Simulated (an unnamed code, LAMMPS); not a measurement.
# Localised basis functions on glassy 63GeO2-37Al2O3 (mol %) (112 atoms)

Wanted: errors and times of a linear-scaling basis for glassy 63GeO2-37Al2O3 (mol %) (112 atoms). A setting counts as converged where the r.m.s. difference of forces stays under 1 % of the r.m.s. force.

Main program and level: unnamed code; Kohn-Sham DFT, PBE, PAW (set soft_2), plane waves.

### Step 1. Set-up

The cell holds 112 atoms: 19 Ge, 22 Al and 71 O. Cell: a = 11.360 Å, b = 11.360 Å, c = 11.360 Å, α = 90.0°, β = 90.0°, γ = 90.0°. 112 atoms (19 Ge, 22 Al, 71 O) placed at random at 3.4 g/cm³, melted at 4000 K for 10 ps at fixed volume with the Morse and Coulomb pair potential with partial charges (Pedone, Malavasi, Menziani, Cormack and Segre, J. Phys. Chem. B 110, 11780 (2006)). Quenched from 4000 K to 300 K at 20 K/ps and fixed volume, held 10 ps at zero pressure.

Limits known from the start: The quench rate of 20 K/ps is orders of magnitude faster than experiment, which tends to freeze in extra defects. The network of bonds at the start is that of the classical potential that made the cell, and needn't be the one that DFT or experiment would give. The Brillouin zone is sampled at Γ only, in a cell whose shortest periodic width is 11 Å.

### Step 2. How the cell was made

A classical potential makes the cell.

This step: classical MD, Morse and Coulomb pair potential with partial charges (Pedone, Malavasi, Menziani, Cormack and Segre, J. Phys. Chem. B 110, 11780 (2006)) (LAMMPS 22 Jul 2025 - Update 4).

in.lmp

```
# melt-quench of Ge19Al22O71
units metal
atom_style charge
boundary p p p
region box block 0 11.4989 0 11.4989 0 11.4989
create_box 3 box
mass 1 72.6300   # Ge
mass 2 26.9815   # Al
mass 3 15.9990   # O
create_atoms 1 random 19 540251 NULL overlap 1.5 maxtry 2000
create_atoms 2 random 22 540258 NULL overlap 1.5 maxtry 2000
create_atoms 3 random 71 540265 NULL overlap 1.5 maxtry 2000
pair_style hybrid/overlay pedone 5.5 coul/long 8.0
pair_coeff * * coul/long
pair_coeff 1 3 pedone 0.158118 2.294230 2.261313 5   # Ge-O
pair_coeff 2 3 pedone 0.361581 1.900442 2.164818 0.9   # Al-O
pair_coeff 3 3 pedone 0.042395 1.379316 3.618701 22   # O-O
set type 1 charge 2.4
set type 2 charge 1.8
set type 3 charge -1.2
kspace_style pppm 1.0e-4
neigh_modify delay 0 every 1 check yes
thermo_style custom step time temp pe press density
thermo_modify norm yes
timestep 0.002
thermo 100
min_style cg
minimize 1e-4 1e-4 200 2000
reset_timestep 0
velocity all create 4000 540252 mom yes dist gaussian
fix lim all nve/limit 0.05
fix lan all langevin 4000 4000 0.2 540253 zero yes
thermo 500
run 1000 post no
# [... 7 lines left out ...]
fix md all nvt temp 4000 300 0.2
run 92500 post no
unfix md
thermo 1666
fix md all npt temp 300 300 0.2 iso 0 0 2
run 5000 post no
unfix md
write_dump all custom glass.dump id type xs ys zs modify sort id
```

Run with:

```
$ lmp -in in.lmp -log none -nocite
```

Numbers of over 12 decimals in the logs are rounded to 6 here.

Output:

```text
LAMMPS (22 Jul 2025 - Update 4)
Created orthogonal box = (0 0 0) to (11.4989 11.4989 11.4989)
Created 19 atoms
Created 22 atoms
Created 71 atoms
PPPM initialization ...
  G vector (1/distance) = 0.37739393
  grid = 12 12 12
  estimated relative force accuracy = 7.5159969e-05
   Step          Time           Temp          PotEng         Press         Density
         0   0              0             -3.7101493      491972.9       3.3960151
        63   0.126          0             -14.815536     -23584.502      3.3960151
Minimization stats:
  Stopping criterion = energy tolerance
  Energy initial, next-to-last, final =
     -3.71014930198635  -14.8144069780154  -14.8155364955468
  Force two-norm initial, final = 294.19212 3.0483511
  Iterations, force evaluations = 63 68
   Step          Time           Temp          PotEng         Press         Density
         0   0              4000          -14.815536      16733.39       3.3960151
       500   1              2173.6043     -14.668306     -9195.5001      3.3960151
      1000   2              1819.8155     -14.620078     -8777.9476      3.3960151
   Step          Time           Temp          PotEng         Press         Density
      1000   2              1819.8155     -14.620078     -8777.9476      3.3960151
      1666   3.332          4352.0279     -14.257926     -8154.1242      3.3960151
      2499   4.998          4091.0385     -14.393792     -13922.263      3.3960151
      3332   6.664          4632.866      -14.316552     -30624.803      3.3960151
      4165   8.33           3952.9858     -14.257836      10.508806      3.3960151
      4998   9.996          4035.741      -14.350879     -3136.1937      3.3960151
      5831   11.662         3313.3862     -14.309945      54001.68       3.3960151
[... 1 line left out ...]
   Step          Time           Temp          PotEng         Press         Density
[... 12 lines left out ...]
   Step          Time           Temp          PotEng         Press         Density
[... 1 line left out ...]
     99960   199.92         315.11362     -15.004296     -7692.4315      3.5123398
    101626   203.252        340.11968     -15.002044      3538.6665      3.5738868
    103292   206.584        298.68013     -14.998615     -3067.5592      3.5217619
    103500   207            347.71542     -15.002408      4432.0179      3.5220395
```

### Step 3. Plane-wave single point

The first run uses the default basis; a harder plane-wave run follows as the reference for the support functions.

input.yaml

```yaml
crystal:
  lattice:
    - [11.36008, 0.0, 0.0]
    - [0.0, 11.36008, 0.0]
    - [0.0, 0.0, 11.36008]
  atoms:
    - { symbol: Ge, position: [0.0668, 0.18658, 0.19061] }
    - { symbol: Ge, position: [0.09323, 0.7839, 0.04054] }
    - { symbol: Ge, position: [0.64836, 0.14327, 0.68842] }
    - { symbol: Ge, position: [0.50941, 0.54449, 0.09491] }
    - { symbol: Ge, position: [0.22884, 0.52687, 0.01369] }
    - { symbol: Ge, position: [0.12633, 0.46889, 0.3038] }
    - { symbol: Ge, position: [0.50979, 0.64179, 0.4777] }
    - { symbol: Ge, position: [0.65829, 0.70799, 0.23302] }
    - { symbol: Ge, position: [0.3449, 0.18028, 0.84277] }
    - { symbol: Ge, position: [0.69174, 0.92903, 0.48359] }
    - { symbol: Ge, position: [0.45515, 0.73535, 0.7582] }
    - { symbol: Ge, position: [0.94556, 0.9739, 0.37126] }
    - { symbol: Ge, position: [0.61554, 0.24086, 0.23647] }
    - { symbol: Ge, position: [0.16506, 0.80132, 0.69629] }
    - { symbol: Ge, position: [0.43001, 0.41118, 0.35288] }
    - { symbol: Ge, position: [0.61876, 0.93969, 0.89758] }
    - { symbol: Ge, position: [0.86128, 0.12855, 0.98447] }
    - { symbol: Ge, position: [0.2649, 0.98314, 0.18529] }
    - { symbol: Ge, position: [0.93508, 0.48376, 0.5164] }
    - { symbol: Al, position: [0.74006, 0.38925, 0.99513] }
    - { symbol: Al, position: [0.47636, 0.08721, 0.05955] }
    - { symbol: Al, position: [0.08148, 0.29022, 0.76003] }
    - { symbol: Al, position: [0.09265, 0.06414, 0.61752] }
    - { symbol: Al, position: [0.84172, 0.35635, 0.75739] }
    - { symbol: Al, position: [0.36624, 0.14576, 0.56681] }
    - { symbol: Al, position: [0.49694, 0.02132, 0.33542] }
    - { symbol: Al, position: [0.88016, 0.58985, 0.08867] }
    - { symbol: Al, position: [0.81386, 0.74001, 0.85258] }
    - { symbol: Al, position: [0.20204, 0.94102, 0.46498] }
    - { symbol: Al, position: [0.00592, 0.69361, 0.29352] }
    - { symbol: Al, position: [0.84762, 0.72358, 0.62197] }
    - { symbol: Al, position: [0.65735, 0.54145, 0.7841] }
    - { symbol: Al, position: [0.20928, 0.41117, 0.54182] }
    - { symbol: Al, position: [0.43007, 0.45806, 0.85494] }
    - { symbol: Al, position: [0.97093, 0.9385, 0.81713] }
    - { symbol: Al, position: [0.00258, 0.35789, 0.99786] }
    - { symbol: Al, position: [0.2354, 0.67946, 0.45836] }
    - { symbol: Al, position: [0.19085, 0.55546, 0.71754] }
    - { symbol: Al, position: [0.82404, 0.44752, 0.27085] }
    - { symbol: Al, position: [0.70977, 0.98561, 0.16679] }
    - { symbol: Al, position: [0.4842, 0.37565, 0.6113] }
    - { symbol: O, position: [0.89925, 0.82394, 0.73646] }
    - { symbol: O, position: [0.57088, 0.90881, 0.39454] }
    - { symbol: O, position: [0.75073, 0.80433, 0.53956] }
    - { symbol: O, position: [0.91583, 0.05629, 0.86167] }
    - { symbol: O, position: [0.60205, 0.98839, 0.04165] }
    - { symbol: O, position: [0.93218, 0.63575, 0.53259] }
    - { symbol: O, position: [0.97348, 0.52171, 0.26899] }
    - { symbol: O, position: [0.10272, 0.6686, 0.7297] }
    - { symbol: O, position: [0.50431, 0.68746, 0.61667] }
    - { symbol: O, position: [0.84321, 0.64444, 0.96126] }
    - { symbol: O, position: [0.55985, 0.68225, 0.12656] }
    - { symbol: O, position: [0.33254, 0.3111, 0.57025] }
    - { symbol: O, position: [0.24401, 0.57292, 0.57214] }
    - { symbol: O, position: [0.61978, 0.46374, 0.03669] }
    - { symbol: O, position: [0.6287, 0.06875, 0.82396] }
    - { symbol: O, position: [0.98883, 0.08683, 0.2805] }
    - { symbol: O, position: [0.88744, 0.4358, 0.06379] }
    - { symbol: O, position: [0.30697, 0.52514, 0.80735] }
    - { symbol: O, position: [0.9613, 0.32777, 0.84952] }
    - { symbol: O, position: [0.13608, 0.65154, 0.36056] }
    - { symbol: O, position: [0.30706, 0.77491, 0.74469] }
    - { symbol: O, position: [0.76614, 0.24098, 0.9845] }
    - { symbol: O, position: [0.37183, 0.08882, 0.96028] }
    - { symbol: O, position: [0.38524, 0.11322, 0.71392] }
    - { symbol: O, position: [0.38163, 0.6928, 0.41965] }
    - { symbol: O, position: [0.48337, 0.47727, 0.4851] }
    - { symbol: O, position: [0.73395, 0.33268, 0.22722] }
    - { symbol: O, position: [0.04005, 0.99679, 0.4886] }
    - { symbol: O, position: [0.80607, 0.99733, 0.41396] }
    - { symbol: O, position: [0.98647, 0.20824, 0.05896] }
    - { symbol: O, position: [0.83082, 0.44394, 0.41547] }
    - { symbol: O, position: [0.76929, 0.59849, 0.20165] }
    - { symbol: O, position: [0.4306, 0.09128, 0.4408] }
    - { symbol: O, position: [0.13758, 0.41834, 0.69009] }
    - { symbol: O, position: [0.71032, 0.84632, 0.22126] }
    - { symbol: O, position: [0.41778, 0.30923, 0.85561] }
    - { symbol: O, position: [0.76898, 0.22948, 0.71124] }
    [... 28 atom lines left out ...]
    - { symbol: O, position: [0.20316, 0.22229, 0.83057] }
    - { symbol: O, position: [0.61337, 0.66179, 0.37205] }
    - { symbol: O, position: [0.52879, 0.63111, 0.84581] }
    - { symbol: O, position: [0.82701, 0.041, 0.10062] }
    - { symbol: O, position: [0.10214, 0.94738, 0.72173] }
    - { symbol: O, position: [0.97036, 0.83323, 0.32789] }
kpoints:
  mp_grid: { grid: [1, 1, 1] }
hamiltonian:
  xc: pbe
scf:
  occupations: { method: fixed }
output:
  forces: true
  stress: true
  populations: true
  dos:
    method: { smearing: { sigma: 0.1 } }
    de: 0.1
    projected: { site_lists: { Al: [Al], Ge: [Ge], O: [O] } }
  eigenvalues: true
  write_density: true
  write_potential: true
  volumetric_format: npy
  elf: true
```

Run with:

```
$ dft run input.yaml --threads 4 --pin off --max-ram 15872MiB --backend cpu --events-out ev --progress --plain --runs-dir out
```

Output:

```text
Engine: dft, aarch64-unknown-linux-gnu
Pseudopotentials: kind: paw
Pseudopotential: Ge, paw, valence charge 14, recommended cutoff 420 eV (normal), Ge.paw
Pseudopotential: Al, paw, valence charge 3, recommended cutoff 420 eV (normal), Al.paw
Pseudopotential: O, paw, valence charge 6, recommended cutoff 420 eV (normal), O.paw
Functional definition: PBE
  parameter kappa = 0.804
  parameter beta = 0.066725
  exchange = pbe_x(kappa = kappa, mu = beta*pi^2/3)
  correlation = pbe_c(beta = beta)
Crystal: 112 atoms, lattice volume = 1466.034 Å³
Basis set: ecut = 420 eV, 28545 PW (Γ), exchange–correlation on 160×160×160 points (8 copies of the dense FFT grid, shifted against one another)
Bands: 491, of which v1, the nominal top of the filled ones, is band 379 counted from 1 (378 counted from 0)
Symmetry: 1 space group operations
Space group: P1 (ITA 1), of the structure as read, at distance tolerance 1.1e-4 Å
k-points: 1
Non-local potential: Ge, projectors of the file, l = 0: 2, l = 1: 2, l = 2: 3, l = 3: 1
Non-local potential: Al, projectors of the file, l = 0: 2, l = 1: 2, l = 2: 1
Non-local potential: O, projectors of the file, l = 0: 2, l = 1: 2, l = 2: 1
PAW form: soft (Blöchl's): semilocal exchange-correlation on the pseudo side does not see the compensation charge
PAW one-centre angular grid: Ge, 590 points (default); XC on 64 Gauss nodes
PAW one-centre angular grid: Al, 110 points (default); XC on 64 Gauss nodes
PAW one-centre angular grid: O, 110 points (default); XC on 64 Gauss nodes
Initial density: superposition of atomic densities (neutral atoms: chi_scale 0, normalization atom), corrected by the library's trained network
Initial wavefunctions: pseudopotential atomic-orbital guess
Functional: x = pbe(κ = 0.804, μ = 0.219515), c = pbe(β = 0.066725)
SCF iter   1: F=—  HF=-133768.791726 eV  |F-HF|=—  |Δ(HF+E_count)|=         —  Δρ=2.67e-3  dr2=1.54e-1  ethr=1.77e-3  ⟨swp⟩=5.0  Hψ=1666  notcnv=0  defer=110
preconditioner: auto → Resta (q_TF=auto, 2.444 Å⁻¹)  ε∞=2.9  [insulator: Δε(μ)=1.894 eV  Ē_g=19.399 eV  n_scr=364 (ndim 8)  ℏωp=26.7 eV  f_vac=0.157  ε∞_Penn≈2.9]
SCF iter   2: F=—  HF=-133768.785019 eV  |F-HF|=—  |Δ(HF+E_count)|=   6.71e-3  Δρ=1.45e-3  dr2=3.62e-2  ethr=2.03e-5  ⟨swp⟩=2.0  Hψ=851  notcnv=0  defer=110
SCF iter   3: F=—  HF=-133768.784168 eV  |F-HF|=—  |Δ(HF+E_count)|=   8.51e-4  Δρ=6.60e-4  dr2=9.34e-3  ethr=4.78e-6  ⟨swp⟩=3.0  Hψ=605  notcnv=0  defer=110
SCF iter   4: F=—  HF=-133768.782954 eV  |F-HF|=—  |Δ(HF+E_count)|=   1.21e-3  Δρ=2.00e-4  dr2=6.62e-4  ethr=1.23e-6  ⟨swp⟩=2.0  Hψ=603  notcnv=0  defer=110
SCF iter   5: F=—  HF=-133768.783049 eV  |F-HF|=—  |Δ(HF+E_count)|=   9.44e-5  Δρ=1.33e-4  dr2=2.09e-4  ethr=8.74e-8  ⟨swp⟩=2.0  Hψ=759  notcnv=0  defer=110
SCF iter   6: F=—  HF=-133768.783015 eV  |F-HF|=—  |Δ(HF+E_count)|=   3.37e-5  Δρ=3.10e-5  dr2=1.35e-5  ethr=2.75e-8  ⟨swp⟩=2.0  Hψ=755  notcnv=0  defer=108
SCF iter   7: F=—  HF=-133768.780627 eV  |F-HF|=—  |Δ(HF+E_count)|=   2.39e-3  Δρ=1.43e-5  dr2=2.60e-6  ethr=1.77e-9  ⟨swp⟩=2.0  Hψ=862  notcnv=0  defer=107
SCF iter   8: F=—  HF=-133768.780629 eV  |F-HF|=—  |Δ(HF+E_count)|=   1.26e-6  Δρ=6.11e-6  dr2=4.84e-7  ethr=3.43e-10  ⟨swp⟩=2.0  Hψ=759  notcnv=0  defer=107
SCF iter   9: F=-133768.780629 eV  HF=-133768.780629 eV  |F-HF|=1.11e-8  |Δ(HF+E_count)|=   2.84e-7  Δρ=2.06e-6  dr2=5.75e-8  ethr=1.32e-11  ⟨swp⟩=21.0  Hψ=4123  notcnv=0
SCF 1 converged in 9 iterations: F = -133768.780629 eV  dr2 = 5.75e-8
  greatest PAW one-centre occupation: 0.999 electrons in one spin orbital (limit 2), on the Ge atom at site 5 (counted from 0), in its partial waves of l = 2
SCF converged after 9 iterations
Free energy (F): -133768.780629 eV
Harris-Foulkes:  -133768.780629 eV  (|F-HF|=1.11e-8)
Internal energy: -133768.780629 eV  (E = F + TS)
E sigma→0 (E₀):  -133768.780629 eV
Fermi energy:    4.889756 eV
--- Per-component energies (eV) ---
  E_band       = -5328.914938
  E_kinetic    = 15302.556443
  E_local      = -94055.907506  (includes V_loc(G=0)·N_el)
  E_nonlocal   = 11758.982390
  E_hartree    = 39539.031398
  E_xc         = -7560.271382
  E_vxc        = -8569.498673  (∫ρ·V_xc dr)
  E_paw        = -60076.695091  (= ΣΔE_a)
  E_vpaw       = -8843.285891  (= ΣTr[D̂ρ^β])
  E_aug_tail   = 0.186627  (compensation charges beyond the density's cutoff)
  E_ewald      = -38676.663508
  E_smearing   = -0.000000  (= −TS)
  E_closure    = -0.000000  (closes the sum)
  Σ components = -133768.780629   (vs F -133768.780629, Δ=0.00e0)
--- Forces (eV/Å), atoms counted from 1 ---
  atom   1  Ge    -1.91899700    -1.93744199     1.72981149
  atom   2  Ge    -1.17999964    -1.27971559    -1.08260765
  atom   3  Ge     0.31713718    -0.49086321    -0.36812585
  atom   4  Ge    -0.70795763    -0.90266592     1.38650724
  atom   5  Ge    -1.78521819     1.39606432     2.07272209
  atom   6  Ge     0.34198819    -0.20374638    -2.24389829
  atom   7  Ge    -1.61748392     0.08471746    -1.35698436
  atom   8  Ge     1.43318966     0.14942372     2.00703221
  atom   9  Ge    -0.55804066    -0.37468269    -0.91874481
  atom  10  Ge    -0.35382127    -1.21316879     0.07688645
  atom  11  Ge     0.72381885     0.97975104     0.39880652
  atom  12  Ge     0.56673721     0.20885753    -0.35004280
  atom  13  Ge     0.06378158    -0.02676344    -3.28005129
  atom  14  Ge     0.04380053     0.50420575     0.55246883
[...]
atom 111  O     -0.04042799    -0.92830886     0.67434101
  atom 112  O     -0.06461995    -0.60461242    -0.12479838
  max |Σ_I F_I| component: 2.65e-4 eV/Å
--- Stress (GPa, compression-positive) ---
        9.859130      -0.935507       0.772037
       -0.935513       9.566480       0.708104
        0.772048       0.708100      11.277479
  P = ⅓ Tr σ = 10.2344 GPa (102.344 kbar)
--- Band table (eV) ---
  k-point 0: bands = ["-20.8401", "-20.8073", "-20.7798", "-20.7630", [... 475 levels ...], "14.5863", "14.6337", "14.6602", "14.6695", "14.7055", "14.7150", "14.8262", "14.8709", "14.8967", "14.9205", "14.9703", "14.9868"]
--- Löwdin populations: 112 sites ---
  site symbol       q [e]
     0     Ge     12.3506
     1     Ge     12.3385
     2     Ge     12.3612
[...]
111      O      6.8150
  spilling = 0.006207 (of n_electrons = 758.000000)
```

It took 58 s on 4 threads of Arm Neoverse N1, shared host; peak memory 2.2 GiB.

The column dr2 measures how far the density is from self-consistency, as an energy; F and HF (Harris–Foulkes) agree once it is small.

Numbers from this run:

- free energy: -133768.7806 eV
- free energy per atom: -1194.3641 eV/atom
- SCF cycles: 9
- pressure: 10.23 GPa
- r.m.s. force component: 1.212 eV/Å
- longest force: 5.824 eV/Å
- Fermi energy: 4.89 eV
- gap (highest filled to lowest empty level): 1.624 eV
- spilling of the projection: 0.006207

The r.m.s. force component of 1.2 eV/Å sets the scale for the differences below.

### Step 4. Plane waves at 750 eV (750 eV)

A harder cutoff gives the support functions a reference with less basis error.

input.yaml, the sections that differ from step 3:

```yaml
output:
  forces: true
  eigenvalues: true
basis:
  ecutwfc: "750 eV"
# crystal, kpoints, hamiltonian, scf: as in step 3
```

Output:

```text
[...]
Crystal: 112 atoms, lattice volume = 1466.034 Å³
Basis set: ecut = 750 eV, 68315 PW (Γ), exchange–correlation on 216×216×216 points (8 copies of the dense FFT grid, shifted against one another)
Bands: 491, of which v1, the nominal top of the filled ones, is band 379 counted from 1 (378 counted from 0)
Symmetry: 1 space group operations
[...]
k-points: 1
[...]
SCF iter   1: F=—  HF=-133769.362411 eV  |F-HF|=—  |Δ(HF+E_count)|=         —  Δρ=2.82e-3  dr2=1.57e-1  ethr=1.77e-3  ⟨swp⟩=5.0  Hψ=1667  notcnv=0  defer=110
[...]
SCF iter   3: F=—  HF=-133769.345325 eV  |F-HF|=—  |Δ(HF+E_count)|=   3.20e-3  Δρ=6.75e-4  dr2=9.41e-3  ethr=4.93e-6  ⟨swp⟩=3.0  Hψ=605  notcnv=0  defer=59
automatic band count: iteration 3 solves 440 bands in place of 491: the levels show a gap, and the empty bands left out lie too high to hold charge; the band table lists the bands solved (type scf.n_extra_bands for more)
SCF iter   4: F=—  HF=-133769.343949 eV  |F-HF|=—  |Δ(HF+E_count)|=   1.38e-3  Δρ=2.01e-4  dr2=6.67e-4  ethr=1.24e-6  ⟨swp⟩=2.0  Hψ=601  notcnv=0  defer=59
[...]
SCF iter   9: F=-133769.346372 eV  HF=-133769.346372 eV  |F-HF|=2.37e-8  |Δ(HF+E_count)|=   2.71e-7  Δρ=1.85e-6  dr2=5.19e-8  ethr=1.32e-11  ⟨swp⟩=13.0  Hψ=2120  notcnv=0
SCF 1 converged in 9 iterations: F = -133769.346372 eV  dr2 = 5.19e-8
[...]
SCF converged after 9 iterations
Free energy (F): -133769.346372 eV
[...]
Internal energy: -133769.346372 eV  (E = F + TS)
E sigma→0 (E₀):  -133769.346372 eV
Fermi energy:    4.889567 eV
[...]
Σ components = -133769.346372   (vs F -133769.346372, Δ=0.00e0)
--- Forces (eV/Å), atoms counted from 1 ---
  atom   1  Ge    -1.91942271    -1.93846507     1.72980053
  atom   2  Ge    -1.17861831    -1.28062685    -1.08524916
  atom   3  Ge     0.31907070    -0.48954279    -0.36857794
  atom   4  Ge    -0.70757444    -0.90466324     1.38898745
[...]
atom 112  O     -0.06610840    -0.59604009    -0.12214247
  max |Σ_I F_I| component: 7.51e-5 eV/Å
--- Band table (eV) ---
[...]
```

It took 73 s on 4 threads; peak memory 4.4 GiB; 4.7 min of CPU time.

Forces differ from the reference by 3.2 meV/Å r.m.s., 0.26 % of their size, well within a tolerance of 1 %; the energy by -5.1 meV/atom.

[end of part 1 of 4]

[Logs are printed without paths, hosts, clocks, repeated set-up lines and the standing remarks that a program may print on its own settings, such as how far it seeks lower states.]

[Hosts, paths, dates, database ids (printed as entryN), source tags and the programs' standing remarks are cut or masked in the printed files.]
